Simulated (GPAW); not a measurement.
# A GW run on WSe2 (P6_3/mmc) in GPAW, with inputs changed

What do changed inputs do to GW on WSe2 (P6_3/mmc)?

Program: GPAW 26.7.0. Level of theory: PBE and many-body steps on it, plane waves. Results are calculated unless marked as measured.

Most raw output is cut from this account.

The database entry behind the starting cell differs from later determinations by our own check (a about 0.2 % long), so it need not match the best structure at ambient conditions.

**1. The starting structure**

It takes space group P6_3/mmc (No. 194, hexagonal). The conventional cell has a = 3.290 Å, b = 3.290 Å, c = 12.970 Å, α = 90.00°, β = 90.00°, γ = 120.00°. W has 6 Se at 2.53 Å nearest. Nearest to Se lie 3 W at 2.53 Å. Farther neighbours and most contacts between anions are not listed.

Structure file:

```xyz
6
Lattice="3.2900 0.0000 0.0000 -1.6450 2.8492 0.0000 0.0000 0.0000 12.9700" Properties=species:S:1:pos:R:3 pbc="T T T"
W     0.0000    1.8995    3.2425
W     1.6450    0.9497    9.7275
Se    0.0000    1.8995    8.0544
Se    1.6450    0.9497    1.5694
Se    0.0000    1.8995   11.4006
Se    1.6450    0.9497    4.9156
```

The cell and positions come from the Crystallography Open Database and are kept as given unless a step says otherwise. Spin-orbit coupling is left out unless a step names it.

**2. Base**

This step: GPAW 26.7.0; G0W0 on PBE, plane waves, PAW.

G0W0 replaces the xc potential by the self-energy, built once from these orbitals. Only a window of levels is corrected, while the sums run over the empty bands that the input names.

run.py reads:

```python
import json
import numpy as np
from gpaw.mpi import world
from gpaw.response.g0w0 import G0W0

gw = G0W0('full.gpw',
    filename='gw',
    kpts=[0, 2, 4],
    bands=(24, 28),
    ecut=100,
    nbands=276,
    integrate_gamma='WS',
    ppa=True)
gw.calculate()
res = {mode: {k: v for k, v in r.items() if k != 'sigma_eskwn'}
       for mode, r in gw.all_results.items()}

if world.rank == 0:
    with open('result.json', 'w') as f:
        json.dump(res, f, default=lambda x: x.tolist())
```

On the command line:

```console
mpirun -n 4 gpaw python run.py
```

Wall time 2.8 min (4 MPI ranks of Arm Neoverse V1, shared host); peak memory 1.8 GiB; 11 min of CPU time.

This step gave:

- G0W0 gap on the points computed: 1.252 eV
- least direct G0W0 gap on the computed points: 2.041 eV
- Z at the valence top: 0.7890
- Z at the conduction bottom: 0.7964
- starting gap on the mesh: 0.9662 eV
- k of the valence top: 0, 0, 0
- k of the conduction bottom: 0.3333, -0.1667, 0

The gap on the mesh goes from 0.97 eV to 1.25 eV, a correction of +0.29 eV.

**3. Low response cutoff**

run.py: that of step 2 with these lines changed.

```diff
@@ -9,3 +9,3 @@
     bands=(24, 28),
-    ecut=100,
+    ecut=20,
     nbands=276,
```

On the command line:

```console
mpirun -n 4 gpaw python run.py
```

Wall time 1.7 min (4 MPI ranks); peak memory 1.6 GiB.

Numbers from this step:

| Item | Value |
| --- | --- |
| G0W0 gap on the points computed | 1.122 eV |
| least direct G0W0 gap on the computed points | 1.992 eV |
| Z at the valence top | 0.8081 |
| Z at the conduction bottom | 0.8135 |
| starting gap on the mesh | 0.9662 eV |
| k of the valence top | 0, 0, 0 |
| k of the conduction bottom | 0.3333, -0.1667, 0 |

**4. Fit frequency of the plasmon pole**

run.py: that of step 3 with these lines changed.

```diff
@@ -9,6 +9,7 @@
     bands=(24, 28),
-    ecut=20,
+    ecut=100,
     nbands=276,
     integrate_gamma='WS',
-    ppa=True)
+    ppa=True,
+    E0=10.0)
 gw.calculate()
```

On the command line:

```console
mpirun -n 4 gpaw python run.py
```

Elapsed: 2.8 min, on 4 MPI ranks; peak memory 1.8 GiB; 11 min of CPU time.

This step gave:

- G0W0 gap on the points computed: 1.230 eV
- least direct G0W0 gap on the computed points: 1.986 eV
- starting gap on the mesh: 0.9662 eV
- k of the valence top: 0, 0, 0
- k of the conduction bottom: 0.3333, -0.1667, 0

Against G0W0 in GPAW (6×6×1 mesh, 276 bands, screening to 100 eV, Godby-Needs plasmon pole), the gap moves by −0.022 eV.

**5. Treatment of q = 0**

run.py: that of step 4 with these lines changed.

```diff
@@ -11,5 +11,4 @@
     nbands=276,
-    integrate_gamma='WS',
-    ppa=True,
-    E0=10.0)
+    integrate_gamma='1BZ',
+    ppa=True)
 gw.calculate()
```

On the command line:

```console
mpirun -n 4 gpaw python run.py
```

It took 5.6 min on 4 MPI ranks; peak memory 1.8 GiB.

Numbers from this step:

* G0W0 gap on the points computed: 1.391 eV
* least direct G0W0 gap on the computed points: 2.176 eV
* starting gap on the mesh: 0.9662 eV
* k of the valence top: 0, 0, 0
* k of the conduction bottom: 0.3333, -0.1667, 0

Against G0W0 in GPAW (6×6×1 mesh, 276 bands, screening to 100 eV, Godby-Needs plasmon pole), the gap moves by +0.139 eV.

**6. Unknown treatment of q = 0**

run.py: that of step 5 with these lines changed.

```diff
@@ -11,3 +11,3 @@
     nbands=276,
-    integrate_gamma='1BZ',
+    integrate_gamma='analytic',
     ppa=True)
```

On the command line:

```console
mpirun -n 4 gpaw python run.py
```

It took 12 s on 4 MPI ranks; peak memory 0.48 GiB.

The run stopped with an error after 12 s.

The fault put into this input: unknown treatment of q = 0.

**7. No empty band in the sums**

run.py: that of step 6 with these lines changed.

```diff
@@ -10,4 +10,4 @@
     ecut=100,
-    nbands=276,
-    integrate_gamma='analytic',
+    nbands=26,
+    integrate_gamma='WS',
     ppa=True)
```

On the command line:

```console
mpirun -n 4 gpaw python run.py
```

Run time: 21 s. Hardware: 4 MPI ranks; peak memory 1.6 GiB; 82 s of CPU time.

The run ended normally, though the input holds a fault or crude settings.

The fault put into this input: no empty band in the sums.

**8. The runs together**

Times are wall times on 4 MPI ranks of Arm Neoverse V1, shared host, good to a factor of about two.

```tsv
run	mesh	bands	screening cutoff (eV)	DFT gap (eV)	gap on the mesh (eV)	direct (eV)	time
base	6×6×1	276	100	0.966	1.252	2.041	2.8 min
low response cutoff	6×6×1	276	20	0.966	1.122	1.992	1.7 min
fit frequency of the plasmon pole	6×6×1	276	100	0.966	1.230	1.986	2.8 min
treatment of q = 0	6×6×1	276	100	0.966	1.391	2.176	5.6 min
```

**9. Results**

| Item | Value |
| --- | --- |
| base | 1.252 eV |
| low response cutoff | 1.122 eV |
| fit frequency of the plasmon pole | 1.230 eV |
| treatment of q = 0 | 1.391 eV |
| known limits | not at the basis limit; no spin-orbit coupling; coarse k mesh |

Low response cutoff: −0.130 eV against base (keys changed: ecut_chi). Fit frequency of the plasmon pole: −0.022 eV against base (keys changed: E0). Treatment of q = 0: +0.139 eV against base (keys changed: integrate_gamma). Bands and cutoff are finite, so the gap is not at the basis limit. The miss can reach some tenths of an eV and take either sign; the mesh is an error of its own. These stock PAW sets were not made for GW; the filled d or f shell of Se and W lies in the frozen core, which bears on start and correction. In the G0W0 runs levels were corrected at 3 k points alone, so a gap called «on the mesh» is the least over those, and an edge elsewhere would be missed. The 6×6×1 mesh is coarse for this cell, which bears on the long-range parts of exchange and screening. The many-body steps are scalar-relativistic: spin-orbit coupling is not in them.

[Paths, hosts, dates, memory and timing lines, banners, echoed tables and standing remarks are left out of the program output.]

[Logs are printed without paths, hosts, clocks, repeated set-up lines and the standing remarks that a program may print on its own settings, such as how far it seeks lower states.]

[Runs of the session that timed out or met a known fault of the program may be left out.]

[Hosts, paths, dates, database ids (printed as entryN), source tags and the programs' standing remarks are cut or masked in the printed files.]
